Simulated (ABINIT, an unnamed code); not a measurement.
# KI (Fm-3m): bands and cutoff in G0W0 with ABINIT, part 2 of 2

Aim: raise bands and screening cutoff together for KI (Fm-3m) and follow gap.

ABINIT 10.8.3.22 (patched build); PBE and many-body steps on it, plane waves. Known limits of the many-body steps: not at the basis limit; no spin-orbit coupling; coarse k mesh.

So far. Step 3 (Screening, 2×2×2 mesh, 25 bands, screening to 62.6 eV): Local fields lower ε∞ by 18 %. On a Γ-centred mesh this coarse the value itself is usually too large, while a short band sum pulls it down. Step 4 (25 bands, 62.6 eV): The gap on the mesh goes from 3.96 eV to 5.55 eV, a correction of +1.59 eV.

**6. 66 bands, 114.3 eV**

This step: G0W0 on PBE, plane waves, norm-conserving pseudopotentials.

run.abi

```
acell 3*1.0 Angstrom
rprim 
  0.000000000000 3.532775000000 3.532775000000
  3.532775000000 0.000000000000 3.532775000000
  3.532775000000 3.532775000000 -0.000000000000
ntypat 2
znucl 19 53
natom 2
typat 1 2
xred 
  0.000000000000 0.000000000000 0.000000000000
  0.500000000000 0.500000000000 0.500000000000
pp_dirpath "pseudos"
pseudos "K.upf, I.upf"
ecut 33
ngkpt 2 2 2
nshiftk 1
shiftk 0 0 0
kptopt 1
chksymbreak 0
istwfk *1
occopt 1
irdwfk 1
optdriver 4
nband 66
gwcalctyp 0
ecutsigx 33
symsigma 1
nkptgw 1
kptgw 
  0.0000000000 0.0000000000 0.0000000000
bdgw 
  6 12
ecuteps 4.2
irdscr 1
ppmodel 1
indata_prefix "in"
outdata_prefix "out"
tmpdata_prefix "tmp"
```

Launch:

```sh
$ abinit run.abi > log
```

Numbers of over 12 decimals in the logs are rounded to 6 here.

What it wrote:

```text
.Version 10.8.3.22 of ABINIT. v10.8.2 released Aug 2026.

 Symmetries : space group Fm -3 m (#225); Bravais cF (face-center cubic)
[... echo of the input left out ...]
== DATASET  1 ==================================================================
-   mpi_nproc: 1, omp_nthreads: -1 (-1 if OMP is not activated)

--- !DatasetInfo
iteration_state: {dtset: 1, }
dimensions: {natom: 2, nkpt: 3, mband: 66, nsppol: 1, nspinor: 1, nspden: 1, mpw: 5434, }
cutoff_energies: {ecut:  33.0, pawecutdg:  -1.0, }
electrons: {nelect:   1.60000000E+01, charge:   0.00000000E+00, occopt:   1.00000000E+00, tsmear:   1.00000000E-02, }

 SIGMA: Calculation of the GW corrections

 Based on a program developped by R.W. Godby, V. Olevano, G. Onida, and L. Reining.
 Incorporated in ABINIT by V. Olevano, G.-M. Rignanese, and M. Torrent.
.Using double precision arithmetic ; gwpc =  8

[... cell and pseudopotentials left out ...]
--------------------------------------------------------------------------------

 ==== K-mesh for the wavefunctions ====
 Number of points in the irreducible wedge :     3
[... list of points left out ...]
 Together with 48 symmetry operations and time-reversal symmetry
 yields     8 points in the full Brillouin Zone.

 ==== Q-mesh for screening function ====
 Number of points in the irreducible wedge :     3
[... list of points left out ...]
 Together with 48 symmetry operations and time-reversal symmetry
 yields     8 points in the full Brillouin Zone.

 vcoul_init : cutoff-mode = AUXILIARY_FUNCTION
 q-points for optical limit:   1
     1)      0.000010    0.000020    0.000030
 setmesh: FFT mesh size selected  =    50x   50x   50
          total number of points  =       125000

 Number of electrons calculated from density =   16.0000; Expected =   16.0000
[...]
number of q-points in BZ                            8
 number of frequencies for dSigma/dE                 9
 frequency step for dSigma/dE [eV]                0.25
 number of omega for Sigma on real axis              0
 max omega for Sigma on real axis  [eV]           0.00
 zcut for avoiding poles [eV]                     0.10

 EPSILON^-1 parameters (SCR file):
 dimension of the eps^-1 matrix on file            259
 dimension of the eps^-1 matrix used               259
 number of plane-waves for wavefunctions          5329
 number of bands                                    66
 number of q-points in IBZ                           3
 number of frequencies                               2
 number of real frequencies                          1
 number of imag frequencies                          1

 matrix elements of self-energy operator (all in [eV])

 Perturbative Calculation

--- !SelfEnergy_ee
iteration_state: {dtset: 1, }
kpoint     : [   0.000,    0.000,    0.000, ]
spin       : 1
KS_gap     :    3.962
QP_gap     :    5.656
Delta_QP_KS:    1.694
data: !SigmaeeData |
     Band     E0 <VxcDFT>   SigX SigC(E0)      Z dSigC/dE  Sig(E)    E-E0       E
        6   0.119 -11.197 -13.900   1.618   0.816  -0.226 -12.081  -0.884  -0.766
        7   0.119 -11.197 -13.900   1.618   0.816  -0.226 -12.081  -0.884  -0.766
        8   0.119 -11.197 -13.900   1.618   0.816  -0.226 -12.081  -0.884  -0.766
        9   4.081  -6.337  -2.612  -2.772   0.850  -0.176  -5.527   0.809   4.890
       10   6.624  -7.721  -3.357  -2.748   0.845  -0.183  -6.354   1.366   7.990
       11   6.624  -7.721  -3.357  -2.748   0.845  -0.183  -6.354   1.366   7.990
       12   6.624  -7.721  -3.357  -2.748   0.845  -0.183  -6.354   1.366   7.990

== END DATASET(S) ==============================================================
================================================================================

 -outvars: echo values of variables after computation  --------
           etotal      0.0000000000E+00
            nband          66
             nkpt           3
          spgroup         225
 [... the other variables as echoed above ...]

 Calculation completed.
```

This step gave:

| Property | Result |
| --- | --- |
| G0W0 gap on the points computed | 5.656 eV |
| starting gap on the mesh | 3.962 eV |
| k of the valence top | 0, 0, 0 |
| k of the conduction bottom | 0, 0, 0 |
| Z at the valence top | 0.816 |
| Z at the conduction bottom | 0.85 |
| least direct G0W0 gap on the computed points | 5.656 eV |

Against G0W0 in ABINIT (2×2×2 mesh, 25 bands, screening to 62.6 eV, Godby-Needs plasmon pole), the gap moves by +0.108 eV.

**7. Screening, 2×2×2 mesh, 151 bands, screening to 176.9 eV**

This step: RPA screening on PBE, plane waves, norm-conserving pseudopotentials.

run.abi: that of step 6 with these lines changed.

```diff
@@ -23,15 +23,8 @@
 irdwfk 1
-optdriver 4
-nband 66
-gwcalctyp 0
-ecutsigx 33
-symsigma 1
-nkptgw 1
-kptgw 
-  0.0000000000 0.0000000000 0.0000000000
-bdgw 
-  6 12
-ecuteps 4.2
-irdscr 1
-ppmodel 1
+optdriver 3
+nband 151
+ecuteps 6.5
+inclvkb 2
+awtr 1
+symchi 1
 indata_prefix "in"
```

Launch:

```sh
$ abinit run.abi > log
```

What it wrote:

```text
.Version 10.8.3.22 of ABINIT. v10.8.2 released Aug 2026.

 Symmetries : space group Fm -3 m (#225); Bravais cF (face-center cubic)
[... echo of the input left out ...]
== DATASET  1 ==================================================================
-   mpi_nproc: 1, omp_nthreads: -1 (-1 if OMP is not activated)

--- !DatasetInfo
iteration_state: {dtset: 1, }
dimensions: {natom: 2, nkpt: 3, mband: 151, nsppol: 1, nspinor: 1, nspden: 1, mpw: 5434, }
cutoff_energies: {ecut:  33.0, pawecutdg:  -1.0, }
[...]
--------------------------------------------------------------------------------
[... chi0 elements left out ...]
 For q-point:  0.000010 0.000020 0.000030
  dielectric constant =   3.2038
  dielectric constant without local fields =   3.9076

  Average fulfillment of the sum rule on Im[epsilon] for q-point    1 :     82.28  [%]
[... wings left out ...]
  q-point number  2        q = ( 0.500000, 0.000000, 0.000000) [r.l.u.]
--------------------------------------------------------------------------------
[... chi0 elements left out ...]
  Average fulfillment of the sum rule on Im[epsilon] for q-point    2 :     86.62  [%]

 [... 1 further q-points ...]
```

Numbers from this step:

```
ε∞ with local fields, on this mesh, along the program's q direction : 3.204
the same without local fields                                       : 3.908
plasma frequency                                                    : 15.82 eV
plane waves in the screening matrix                                 : 459
```

**8. 151 bands, 176.9 eV**

This step: G0W0 on PBE, plane waves, norm-conserving pseudopotentials.

run.abi: that of step 7 with these lines changed.

```diff
@@ -23,8 +23,15 @@
 irdwfk 1
-optdriver 3
+optdriver 4
 nband 151
+gwcalctyp 0
+ecutsigx 33
+symsigma 1
+nkptgw 1
+kptgw 
+  0.0000000000 0.0000000000 0.0000000000
+bdgw 
+  6 12
 ecuteps 6.5
-inclvkb 2
-awtr 1
-symchi 1
+irdscr 1
+ppmodel 1
 indata_prefix "in"
```

Launch:

```sh
$ abinit run.abi > log
```

What it wrote:

```text
.Version 10.8.3.22 of ABINIT. v10.8.2 released Aug 2026.

 Symmetries : space group Fm -3 m (#225); Bravais cF (face-center cubic)
[... echo of the input left out ...]
== DATASET  1 ==================================================================
-   mpi_nproc: 1, omp_nthreads: -1 (-1 if OMP is not activated)

--- !DatasetInfo
iteration_state: {dtset: 1, }
dimensions: {natom: 2, nkpt: 3, mband: 151, nsppol: 1, nspinor: 1, nspden: 1, mpw: 5434, }
cutoff_energies: {ecut:  33.0, pawecutdg:  -1.0, }
[...]
10   6.624  -7.721  -3.357  -2.970   0.843  -0.186  -6.546   1.175   7.799
       11   6.624  -7.721  -3.357  -2.970   0.843  -0.186  -6.546   1.175   7.799
       12   6.624  -7.721  -3.357  -2.970   0.843  -0.186  -6.546   1.175   7.799

== END DATASET(S) ==============================================================
================================================================================

 -outvars: echo values of variables after computation  --------
           etotal      0.0000000000E+00
            nband         151
             nkpt           3
          spgroup         225
 [... the other variables as echoed above ...]

 Calculation completed.
```

This step gave:

- G0W0 gap on the points computed: 5.809 eV
- starting gap on the mesh: 3.962 eV
- k of the valence top: 0, 0, 0
- k of the conduction bottom: 0, 0, 0
- least direct G0W0 gap on the computed points: 5.809 eV

Against G0W0 in ABINIT (2×2×2 mesh, 66 bands, screening to 114.3 eV, Godby-Needs plasmon pole), the gap moves by +0.153 eV.

**9. Side by side**

```csv
run,mesh,bands,screening cutoff (eV),DFT gap (eV),gap on the mesh (eV),direct (eV),ε∞ used
"25 bands, 62.6 eV",2×2×2,25,62.6,3.962,5.548,5.548,3.19
"66 bands, 114.3 eV",2×2×2,66,114.3,3.962,5.656,5.656,3.20
"151 bands, 176.9 eV",2×2×2,151,176.9,3.962,5.809,5.809,3.20
```

**10. Results**

| Item | Value |
| --- | --- |
| 25 bands, 62.6 eV | 5.548 eV |
| 66 bands, 114.3 eV | 5.656 eV |
| 151 bands, 176.9 eV | 5.809 eV |
| known limits | not at the basis limit; no spin-orbit coupling; coarse k mesh |

**Reading.** From the first rung to the last the gap moves by +0.26 eV. The steps are not yet shrinking, so no limit is drawn. In the G0W0 runs levels were corrected at 1 k point alone, so a gap called «on the mesh» is the least over those, and an edge elsewhere would be missed. The 2×2×2 mesh is coarse for this cell, which bears on the long-range parts of exchange and screening. The many-body steps are scalar-relativistic: spin-orbit coupling is not in them.

[Paths, hosts, dates, memory and timing lines, banners, echoed tables and standing remarks are left out of the program output.]

[Logs are printed without paths, hosts, clocks, repeated set-up lines and the standing remarks that a program may print on its own settings, such as how far it seeks lower states.]

[Runs of the session that timed out or met a known fault of the program may be left out.]

[Hosts, paths, dates, database ids (printed as entryN), source tags and the programs' standing remarks are cut or masked in the printed files.]

[G0W0 gaps are taken among the corrected bands and points alone; a level outside them can change the order at an edge.]

[Where the unnamed code stands beside ABINIT at settings called matched, ABINIT's density can come from a denser mesh and the files from another edition; pairs whose starting gaps differed by over 0.03 eV were left out, so agreement reads better than it is.]
